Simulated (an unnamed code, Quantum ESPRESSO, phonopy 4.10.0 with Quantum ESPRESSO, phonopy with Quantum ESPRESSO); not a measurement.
**Dysprosium (P6_3/mmc): what a setting does to phonons from forces**

Which setting is enough for the force constants of Dysprosium (P6_3/mmc)?

Calculated with Quantum ESPRESSO 7.5; DFT PBEsol, scalar-relativistic, plane waves, PseudoDojo norm-conserving, 4f in core pseudopotentials (first level).

## (1) Set-up

It takes space group P6_3/mmc (No. 194, hexagonal). Conventional cell: a = 3.590 Å, b = 3.590 Å, c = 5.647 Å, α = 90.00°, β = 90.00°, γ = 120.00°. Nearest to Dy lie 12 Dy at 3.50 to 3.59 Å.

## (2) A first look

A cheap run with smearing and empty bands tells whether the crystal has a gap, which sets the smearing width and the k meshes later on.

This step: DFT PBEsol, scalar-relativistic, plane waves, norm-conserving pseudopotentials, 4f in core (unnamed code).

The input, input.yaml:

```yaml
crystal:
  lattice:
    - [3.5903, 0.0, 0.0]
    - [-1.79515, 3.10929101, 0.0]
    - [0.0, 0.0, 5.6475]
  atoms:
    - { symbol: Dy, position: [0.33333333, 0.66666667, 0.25] }
    - { symbol: Dy, position: [0.66666667, 0.33333333, 0.75] }
kpoints:
  mp_grid: { grid: [6, 6, 4] }
hamiltonian:
  xc: pbesol
  pseudopotentials:
    kind: nc
    paw: { Dy: "pseudopotentials/pbe/nc/lanthanide_3plus/Dy.nc.paw" }
scf:
  occupations: { method: gaussian, width: 0.1 }
output:
  forces: true
  stress: true
  eigenvalues: true
```

Launch:

```
$ dft run input.yaml --threads 4 --pin off --max-ram 9216MiB --backend cpu --events-out ev --progress --plain --runs-dir out
```

Numbers of over 12 decimals in the logs are rounded to 6 here.

The log of the run:

```text
Warning: <dir> the record states the generating functional pbe (its physics header spells it `PBE`), which answers neither for hamiltonian.xc's functional nor for the pbesol family's — results may be inconsistent (PPs are generated against a specific XC)
Engine: dft, x86_64-unknown-linux-gnu
Pseudopotentials: kind: nc
Pseudopotential: Dy, nc, valence charge 11, recommended cutoff 625.861884 eV (normal), <dir>
Functional definition: PBEsol
  exchange = pbesol_x
  correlation = pbesol_c
Crystal: 2 atoms, lattice volume = 63.045 Å³
Basis set: ecut = 625.861884 eV, 2273 PW (Γ), exchange–correlation on 60×60×96 points (8 copies of the dense FFT grid, shifted against one another)
Bands: 15, of which v1, the nominal top of the filled ones, is band 11 counted from 1 (10 counted from 0)
Symmetry: 24 space group operations
Space group: P63/mmc (ITA 194), of the structure as read, at distance tolerance 4.0e-5 Å
k-points: 21 of 144
[...]
E_xc         = -588.587179
  E_vxc        = -398.973309  (∫ρ·V_xc dr)
  E_ewald      = -1592.689418
  E_smearing   = -0.024534  (= −TS)
  E_closure    = 0.000000  (closes the sum)
  Σ components = -2356.914841   (vs F -2356.914841, Δ=0.00e0)
--- Forces (eV/Å), atoms counted from 1 ---
  atom   1  Dy     0.00000000    -0.00000000     0.00000000
  atom   2  Dy     0.00000000     0.00000000     0.00000000
  max |Σ_I F_I| component: 4.63e-18 eV/Å
--- Stress (GPa, compression-positive) ---
       -1.834404       0.000000       0.000000
        0.000000      -1.834404       0.000000
        0.000000       0.000000      -2.447393
  P = ⅓ Tr σ = -2.0387 GPa (-20.387 kbar)
--- Band table (eV; the first three rows and the last of 21) ---
  k-point 0: bands = [... 7 lower, -12.6271, 5.0578, 7.9796, 11.4533, 11.9757, 11.9757, 12.3013, 12.6719]
  k-point 1: bands = [... 7 lower, -12.6857, 5.5093, 7.6980, 11.0410, 11.8115, 11.8115, 11.8913, 12.3334]
  k-point 2: bands = [... 7 lower, -12.7251, 6.6437, 6.6437, 11.1484, 11.1484, 11.8864, 11.8864, 11.8864]
  k-point 20: bands = [... 7 lower, -12.7564, 9.5814, 9.5814, 9.7932, 9.7932, 10.7501, 10.7501, 13.1197]
[key lines of the parts left out:]
SCF converged after 7 iterations
Free energy (F): -2356.914841 eV
Fermi energy:    10.235597 eV
```

Wall time 0.84 s (4 threads of Intel Xeon at 2.70GHz, shared host); peak memory 0.32 GiB; 2.5 s of CPU time.

Worked out from the results:

```
pressure          : -2.039 GPa
volume per atom   : 31.52 Å³
gap on the k-mesh : 0 eV
```

No gap opens on this mesh, so smearing is kept; the start stands at -2.0 GPa.

## (3) The level's own cell, Quantum ESPRESSO PBEsol

A level has its own equilibrium cell, which is sought here. Plane waves with 4f in core potentials: the basis doesn't move with the atoms and converges with the cutoff.

This step: DFT PBEsol, scalar-relativistic, plane waves, PseudoDojo norm-conserving, 4f in core pseudopotentials (Quantum ESPRESSO 7.5).

The input, relax.py:

```python
import os
import numpy as np
from ase.io import read, write
from ase.calculators.espresso import Espresso, EspressoProfile
from ase.constraints import FixSymmetry
from ase.optimize import BFGS
from ase.filters import FrechetCellFilter

def calculator(label):
    return Espresso(profile=EspressoProfile(command='mpirun -n 4 pw.x -nk 4', pseudo_dir=os.path.abspath('pseudo')), directory=label,
                    pseudopotentials={'Dy': 'Dy.upf'}, kpts=(15, 15, 8),
                    input_data=dict(ecutwfc=48.0, ecutrho=192.0, occupations='smearing', smearing='fd', degauss=0.00735, conv_thr=1e-10,
                                    mixing_beta=0.7, electron_maxstep=200, tprnfor=True, tstress=True, disk_io='none', input_dft='pbesol'))

atoms = read('POSCAR')
atoms.set_constraint(FixSymmetry(atoms, symprec=1e-3))
atoms.calc = calculator('relax')
opt = BFGS(FrechetCellFilter(atoms), trajectory='relax.traj')
if not opt.run(fmax=0.002, steps=80):
    raise RuntimeError('relaxation not converged')
print('cell', atoms.cell.cellpar().round(4), 'volume per atom', round(atoms.get_volume() / len(atoms), 4))
```

The input, POSCAR:

```
Dy
 1.0000000000000000
     3.5903000000000000    0.0000000000000000    0.0000000000000000
    -1.7951500000000000    3.1092910100000002    0.0000000000000000
     0.0000000000000000    0.0000000000000000    5.6475000000000000
 Dy 
   2
Direct
  0.3333333300000000  0.6666666700000001  0.2500000000000000
  0.6666666700000000  0.3333333300000000  0.7500000000000000
```

Launch:

```
$ python relax.py
```

The log of the run:

```text
[clock times left out]
Step          Energy          fmax
BFGS:    0    -2357.060247        0.475264
BFGS:    1    -2357.067779        0.394722
BFGS:    2    -2357.084120        0.024466
BFGS:    3    -2357.084165        0.010622
BFGS:    4    -2357.084169        0.008925
BFGS:    5    -2357.084184        0.002382
BFGS:    6    -2357.084181        0.000520
cell [  3.5244   3.5244   5.5425  90.      90.     120.    ] volume per atom 29.8112
```

Relaxation path:

| step | energy less that of the first step (eV) | volume (Å³) |
| --- | --- | --- |
| 1 | 0.0000 | 63.04 |
| 2 | -0.0075 | 62.45 |
| 3 | -0.0239 | 59.55 |
| 4 | -0.0239 | 59.63 |
| 5 | -0.0239 | 59.64 |
| 6 | -0.0239 | 59.63 |
| 7 | -0.0239 | 59.62 |

| conventional cell, symmetrised | before | after | change |
| --- | --- | --- | --- |
| a (Å) | 3.590 | 3.524 | -1.8 % |
| b (Å) | 3.590 | 3.524 | -1.8 % |
| c (Å) | 5.647 | 5.543 | -1.9 % |
| volume (Å³/atom) | 31.52 | 29.81 | -5.4 % |

Final coordinates:

```xyz
2
Lattice="3.5244 0.0000 0.0000 -1.7622 3.0522 0.0000 0.0000 0.0000 5.5425" Properties=species:S:1:pos:R:3 pbc="T T T"
Dy    0.0000    2.0348    1.3856
Dy    1.7622    1.0174    4.1569
```

Numbers from this step:

- volume per atom: 29.81 Å³

The cutoff is raised for this step, since the stress converges more slowly than the forces and a low one would shrink the cell.

## (4) Displaced cells, shift 0.02 Å

At the zone centre all cells move alike, so single atoms of the unit cell are moved, by 0.02 Å along the few directions that symmetry leaves unlike.

The input, forces.py:

```python
import os
import numpy as np
from ase.io import read, write
from ase.calculators.espresso import Espresso, EspressoProfile
from glob import glob

def calculator(label):
    return Espresso(profile=EspressoProfile(command='mpirun -n 4 pw.x -nk 4', pseudo_dir=os.path.abspath('pseudo')), directory=label,
                    pseudopotentials={'Dy': 'Dy.upf'}, kpts=(15, 15, 8),
                    input_data=dict(ecutwfc=38.0, ecutrho=152.0, occupations='smearing', smearing='fd', degauss=0.00735, conv_thr=1e-10,
                                    mixing_beta=0.7, electron_maxstep=200, tprnfor=True, tstress=False, disk_io='none', input_dft='pbesol'))

forces = []
for name in sorted(glob('POSCAR-*')):
    atoms = read(name, format='vasp')
    atoms.calc = calculator(name.replace('POSCAR', 'disp'))
    forces.append(atoms.get_forces())
    print(name, 'energy', round(atoms.get_potential_energy(), 6), 'eV  largest force', round(float(abs(forces[-1]).max()), 5), 'eV/A', flush=True)
np.save('forces.npy', np.array(forces))
```

The input, POSCAR:

```
Dy
 1.0000000000000000
     3.5244087687529784    0.0000000000000000    0.0000000000000000
    -1.7622043843764892    3.0522275270607140    0.0000000000000000
     0.0000000000000000    0.0000000000000000    5.5425045999999991
 Dy 
   2
Direct
  0.3333333333333333  0.6666666666666666  0.2500000000000000
  0.6666666666666666  0.3333333333333333  0.7499999999999999
```

The input, displace.py:

```python
import phonopy
from phonopy.interface.calculator import read_crystal_structure, write_supercells_with_displacements

cell, info = read_crystal_structure('POSCAR', interface_mode='vasp')
ph = phonopy.Phonopy(cell, supercell_matrix=[1, 1, 1], primitive_matrix='P')
ph.generate_displacements(distance=0.02)
write_supercells_with_displacements('vasp', ph.supercell, ph.supercells_with_displacements)
ph.save('phonopy_disp.yaml')
print(len(ph.supercells_with_displacements), 'displaced supercells of', len(ph.supercell), 'atoms')
```

Launch:

```
$ python displace.py
$ python forces.py
```

The log of the run:

```text
POSCAR-001 energy -2357.006469 eV  largest force 0.05984 eV/A
```

Hardware: 4 MPI ranks.

The largest force component is 0.060 eV/Å.

## (5) Force constants by phonopy, shift 0.02 Å

Forces over shifts give the constants, symmetry fills in the rest, and the drift of the forces is removed so that the acoustic modes vanish at Γ.

The input, phonons.py:

```python
import numpy as np
import phonopy

ph = phonopy.load('phonopy_disp.yaml', produce_fc=False, is_nac=False)
f = np.load('forces.npy')
ph.forces = f - f.mean(axis=1, keepdims=True)
ph.produce_force_constants()
ph.symmetrize_force_constants()
ph.run_qpoints([[0, 0, 0]])
print('THz', np.round(ph.qpoints.frequencies[0], 3))
ph.set_irreps([0, 0, 0], degeneracy_tolerance=0.05)
ph.show_irreps()
```

Launch:

```
$ python phonons.py
```

The log of the run:

```text
THz [0.    0.    0.    1.894 1.894 3.266]

-------------------------------
  Irreducible representations
-------------------------------
q-point: [0. 0. 0.]
Point group: 6/mmm
Point group at q-point: 6/mmm

Original rotation matrices:

     1         2         3         4         5         6
 --------  --------  --------  --------  --------  --------
  1  0  0  -1  0  0   1 -1  0  -1  1  0   0 -1  0   0  1  0
  0  1  0   0 -1  0   1  0  0  -1  0  0   1 -1  0  -1  1  0
  0  0  1   0  0 -1   0  0  1   0  0 -1   0  0  1   0  0 -1

     7         8         9        10        11        12
 --------  --------  --------  --------  --------  --------
 -1  0  0   1  0  0  -1  1  0   1 -1  0   0  1  0   0 -1  0
  0 -1  0   0  1  0  -1  0  0   1  0  0  -1  1  0   1 -1  0
  0  0  1   0  0 -1   0  0  1   0  0 -1   0  0  1   0  0 -1

    13        14        15        16        17        18
 --------  --------  --------  --------  --------  --------
  0 -1  0   0  1  0  -1  0  0   1  0  0  -1  1  0   1 -1  0
 -1  0  0   1  0  0  -1  1  0   1 -1  0   0  1  0   0 -1  0
  0  0 -1   0  0  1   0  0 -1   0  0  1   0  0 -1   0  0  1

    19        20        21        22        23        24
 --------  --------  --------  --------  --------  --------
  0  1  0   0 -1  0   1  0  0  -1  0  0   1 -1  0  -1  1  0
  1  0  0  -1  0  0   1 -1  0  -1  1  0   0 -1  0   0  1  0
  0  0 -1   0  0  1   0  0 -1   0  0  1   0  0 -1   0  0  1

Transformation matrix:

 1.000  0.000  0.000
 0.000  1.000  0.000
 0.000  0.000  1.000

Rotation matrices after transformation matrix:

     E         i        C6        S3        C3        S6
 --------  --------  --------  --------  --------  --------
  1  0  0  -1  0  0   1 -1  0  -1  1  0   0 -1  0   0  1  0
  0  1  0   0 -1  0   1  0  0  -1  0  0   1 -1  0  -1  1  0
  0  0  1   0  0 -1   0  0  1   0  0 -1   0  0  1   0  0 -1

    C2        sgh       C3        S6        C6        S3
 --------  --------  --------  --------  --------  --------
 -1  0  0   1  0  0  -1  1  0   1 -1  0   0  1  0   0 -1  0
  0 -1  0   0  1  0  -1  0  0   1  0  0  -1  1  0   1 -1  0
  0  0  1   0  0 -1   0  0  1   0  0 -1   0  0  1   0  0 -1

   C2''       sgv       C2'       sgd      C2''       sgv
 --------  --------  --------  --------  --------  --------
  0 -1  0   0  1  0  -1  0  0   1  0  0  -1  1  0   1 -1  0
 -1  0  0   1  0  0  -1  1  0   1 -1  0   0  1  0   0 -1  0
  0  0 -1   0  0  1   0  0 -1   0  0  1   0  0 -1   0  0  1

    C2'       sgd      C2''       sgv       C2'       sgd
 --------  --------  --------  --------  --------  --------
  0  1  0   0 -1  0   1  0  0  -1  0  0   1 -1  0  -1  1  0
  1  0  0  -1  0  0   1 -1  0  -1  1  0   0 -1  0   0  1  0
  0  0 -1   0  0  1   0  0 -1   0  0  1   0  0 -1   0  0  1

Character table:

  1 (  -0.000): Not found. Try adjusting tolerance value in IRREPS.
    ( 3,   0.0) ( 3, 180.0) ( 2,   0.0) ( 2, 180.0) ( 0,   0.0) ( 0,   0.0)
    ( 1, 180.0) ( 1,   0.0) ( 0,   0.0) ( 0,   0.0) ( 2,   0.0) ( 2, 180.0)
    ( 1, 180.0) ( 1,   0.0) ( 1, 180.0) ( 1,   0.0) ( 1, 180.0) ( 1,   0.0)
    ( 1, 180.0) ( 1,   0.0) ( 1, 180.0) ( 1,   0.0) ( 1, 180.0) ( 1,   0.0)

  4 (   1.894): E2g
    ( 2,   0.0) ( 2,   0.0) ( 1, 180.0) ( 1, 180.0) ( 1, 180.0) ( 1, 180.0)
    ( 2,   0.0) ( 2,   0.0) ( 1, 180.0) ( 1, 180.0) ( 1, 180.0) ( 1, 180.0)
    ( 0,   0.0) ( 0,   0.0) ( 0,   0.0) ( 0,   0.0) ( 0,   0.0) ( 0,   0.0)
    ( 0,   0.0) ( 0,   0.0) ( 0,   0.0) ( 0,   0.0) ( 0,   0.0) ( 0,   0.0)

  6 (   3.266): B1g
    ( 1,   0.0) ( 1,   0.0) ( 1, 180.0) ( 1, 180.0) ( 1,   0.0) ( 1,   0.0)
    ( 1, 180.0) ( 1, 180.0) ( 1,   0.0) ( 1,   0.0) ( 1, 180.0) ( 1, 180.0)
    ( 1, 180.0) ( 1, 180.0) ( 1,   0.0) ( 1,   0.0) ( 1, 180.0) ( 1, 180.0)
    ( 1,   0.0) ( 1,   0.0) ( 1, 180.0) ( 1, 180.0) ( 1,   0.0) ( 1,   0.0)
```

Numbers from this step:

```yaml
highest_optical_zone_centre_mode_no_lo_to_term: 108.9 cm⁻¹
lowest_optical_zone_centre_mode: 63.19 cm⁻¹
```

No LO-TO term; unit eigenvectors of the mass-weighted matrix. Modes at Γ:

| mode | frequency (cm⁻¹) |
| --- | --- |
| 1 | 0.0 |
| 2 | 0.0 |
| 3 | 0.0 |
| 4 | 63.2 |
| 5 | 63.2 |
| 6 | 108.9 |

Displacements in mode 4 (63.2 cm⁻¹), the largest set to 1:
```
Dy1  0.00  1.00  0.00
Dy2  0.00 -1.00  0.00
```

Displacements in mode 6 (108.9 cm⁻¹), the largest set to 1:
```
Dy1  0.00  0.00  1.00
Dy2  0.00  0.00 -1.00
```

The lowest optical mode at Γ lies at 63 cm⁻¹.

## (6) Forces on displaced atoms, shift 0.001 Å

A small shift can drown in the noise of the forces and a large one picks up anharmonic terms, so the shift is scanned.

forces.py is that of step 4.

POSCAR is that of step 4.

Changes to displace.py since step 4:

```diff
@@ -5,3 +5,3 @@
 ph = phonopy.Phonopy(cell, supercell_matrix=[1, 1, 1], primitive_matrix='P')
-ph.generate_displacements(distance=0.02)
+ph.generate_displacements(distance=0.001)
 write_supercells_with_displacements('vasp', ph.supercell, ph.supercells_with_displacements)
```

Launch:

```
$ python displace.py
$ python forces.py
```

The log of the run:

```text
POSCAR-001 energy -2357.007041 eV  largest force 0.00297 eV/A
```

The largest force component is 0.0030 eV/Å; forces this small want a tight SCF.

## (7) From forces to phonons, shift 0.001 Å

phonons.py is that of step 5.

Launch:

```
$ python phonons.py
```

The log of the run:

```text
THz [0.    0.    0.    1.894 1.894 3.254]

-------------------------------
  Irreducible representations
-------------------------------
q-point: [0. 0. 0.]
Point group: 6/mmm
Point group at q-point: 6/mmm

Original rotation matrices:

     1         2         3         4         5         6
 --------  --------  --------  --------  --------  --------
  1  0  0  -1  0  0   1 -1  0  -1  1  0   0 -1  0   0  1  0
  0  1  0   0 -1  0   1  0  0  -1  0  0   1 -1  0  -1  1  0
  0  0  1   0  0 -1   0  0  1   0  0 -1   0  0  1   0  0 -1

     7         8         9        10        11        12
 --------  --------  --------  --------  --------  --------
[...]
13        14        15        16        17        18
 --------  --------  --------  --------  --------  --------
[...]
19        20        21        22        23        24
[...]
Transformation matrix:

 1.000  0.000  0.000
 0.000  1.000  0.000
 0.000  0.000  1.000

Rotation matrices after transformation matrix:

     E         i        C6        S3        C3        S6
[...]
C2        sgh       C3        S6        C6        S3
[...]
C2''       sgv       C2'       sgd      C2''       sgv
 --------  --------  --------  --------  --------  --------
[...]
C2'       sgd      C2''       sgv       C2'       sgd
 --------  --------  --------  --------  --------  --------
[...]
1  0  0  -1  0  0   1 -1  0  -1  1  0   0 -1  0   0  1  0
  0  0 -1   0  0  1   0  0 -1   0  0  1   0  0 -1   0  0  1

Character table:

  1 (  -0.000): Not found. Try adjusting tolerance value in IRREPS.
    ( 3,   0.0) ( 3, 180.0) ( 2,   0.0) ( 2, 180.0) ( 0,   0.0) ( 0,   0.0)
    ( 1, 180.0) ( 1,   0.0) ( 0,   0.0) ( 0,   0.0) ( 2,   0.0) ( 2, 180.0)
    ( 1, 180.0) ( 1,   0.0) ( 1, 180.0) ( 1,   0.0) ( 1, 180.0) ( 1,   0.0)
[...]
4 (   1.894): E2g
[...]
6 (   3.254): B1g
[...]
( 1, 180.0) ( 1, 180.0) ( 1,   0.0) ( 1,   0.0) ( 1, 180.0) ( 1, 180.0)
    ( 1,   0.0) ( 1,   0.0) ( 1, 180.0) ( 1, 180.0) ( 1,   0.0) ( 1,   0.0)
```

The highest optical mode goes from 108.9 cm⁻¹ in the first run to 108.5 cm⁻¹ in the same cell.

## (8) Side by side: Quantum ESPRESSO PBEsol PseudoDojo 38 (own cell), shift 0.02 A and Quantum ESPRESSO PBEsol PseudoDojo 38, shift 0.001 A

Modes are matched by rank at each shared wavevector, so modes of unlike symmetry can be paired where their order differs.

Numbers from this step:

```
root-mean-square difference : 0.24 cm⁻¹
largest difference          : 0.41 cm⁻¹
```

Mode numbers are those of the first run; the acoustic modes at Γ are left out. Frequencies side by side, by row:

| q (reciprocal lattice) | mode | Quantum ESPRESSO PBEsol PseudoDojo 38 (own cell), shift 0.02 A (cm⁻¹) | Quantum ESPRESSO PBEsol PseudoDojo 38, shift 0.001 A (cm⁻¹) |
| --- | --- | --- | --- |
| 0 0 0 | 4 | 63.19 | 63.19 |
| 0 0 0 | 5 | 63.19 | 63.19 |
| 0 0 0 | 6 | 108.9 | 108.5 |

The largest difference on the solved modes is 0.41 cm⁻¹, 0.38 % of the first level's highest frequency.

## (9) Displaced cells, shift 0.005 Å

forces.py is that of step 6.

POSCAR is that of step 6.

Changes to displace.py since step 6:

```diff
@@ -5,3 +5,3 @@
 ph = phonopy.Phonopy(cell, supercell_matrix=[1, 1, 1], primitive_matrix='P')
-ph.generate_displacements(distance=0.001)
+ph.generate_displacements(distance=0.005)
 write_supercells_with_displacements('vasp', ph.supercell, ph.supercells_with_displacements)
```

Launch:

```
$ python displace.py
$ python forces.py
```

The log of the run:

```text
POSCAR-001 energy -2357.007006 eV  largest force 0.01497 eV/A
```

The largest force component is 0.015 eV/Å.

## (10) Force constants by phonopy, shift 0.005 Å

phonons.py is that of step 7.

Launch:

```
$ python phonons.py
```

The log of the run:

```text
THz [0.    0.    0.    1.894 1.894 3.266]

-------------------------------
  Irreducible representations
-------------------------------
q-point: [0. 0. 0.]
Point group: 6/mmm
Point group at q-point: 6/mmm

Original rotation matrices:

     1         2         3         4         5         6
 --------  --------  --------  --------  --------  --------
  1  0  0  -1  0  0   1 -1  0  -1  1  0   0 -1  0   0  1  0
  0  1  0   0 -1  0   1  0  0  -1  0  0   1 -1  0  -1  1  0
  0  0  1   0  0 -1   0  0  1   0  0 -1   0  0  1   0  0 -1

     7         8         9        10        11        12
 --------  --------  --------  --------  --------  --------
[...]
13        14        15        16        17        18
 --------  --------  --------  --------  --------  --------
[...]
19        20        21        22        23        24
[...]
Transformation matrix:

 1.000  0.000  0.000
 0.000  1.000  0.000
 0.000  0.000  1.000

Rotation matrices after transformation matrix:

     E         i        C6        S3        C3        S6
[...]
C2        sgh       C3        S6        C6        S3
[...]
C2''       sgv       C2'       sgd      C2''       sgv
 --------  --------  --------  --------  --------  --------
[...]
C2'       sgd      C2''       sgv       C2'       sgd
 --------  --------  --------  --------  --------  --------
[...]
1  0  0  -1  0  0   1 -1  0  -1  1  0   0 -1  0   0  1  0
  0  0 -1   0  0  1   0  0 -1   0  0  1   0  0 -1   0  0  1

Character table:

  1 (  -0.000): Not found. Try adjusting tolerance value in IRREPS.
    ( 3,   0.0) ( 3, 180.0) ( 2,   0.0) ( 2, 180.0) ( 0,   0.0) ( 0,   0.0)
    ( 1, 180.0) ( 1,   0.0) ( 0,   0.0) ( 0,   0.0) ( 2,   0.0) ( 2, 180.0)
    ( 1, 180.0) ( 1,   0.0) ( 1, 180.0) ( 1,   0.0) ( 1, 180.0) ( 1,   0.0)
[...]
4 (   1.894): E2g
[...]
6 (   3.266): B1g
[...]
( 1, 180.0) ( 1, 180.0) ( 1,   0.0) ( 1,   0.0) ( 1, 180.0) ( 1, 180.0)
    ( 1,   0.0) ( 1,   0.0) ( 1, 180.0) ( 1, 180.0) ( 1,   0.0) ( 1,   0.0)
```

The highest optical mode goes from 108.9 cm⁻¹ in the first run to 109.0 cm⁻¹ in the same cell.

(Part 1 of 2 ends here.)

[Host names and launcher messages were left out of these logs when they were recorded.]

[Logs are printed without paths, hosts, clocks, repeated set-up lines and the standing remarks that a program may print on its own settings, such as how far it seeks lower states.]

[Hosts, paths, dates, database ids (printed as entryN), source tags and the programs' standing remarks are cut or masked in the printed files.]
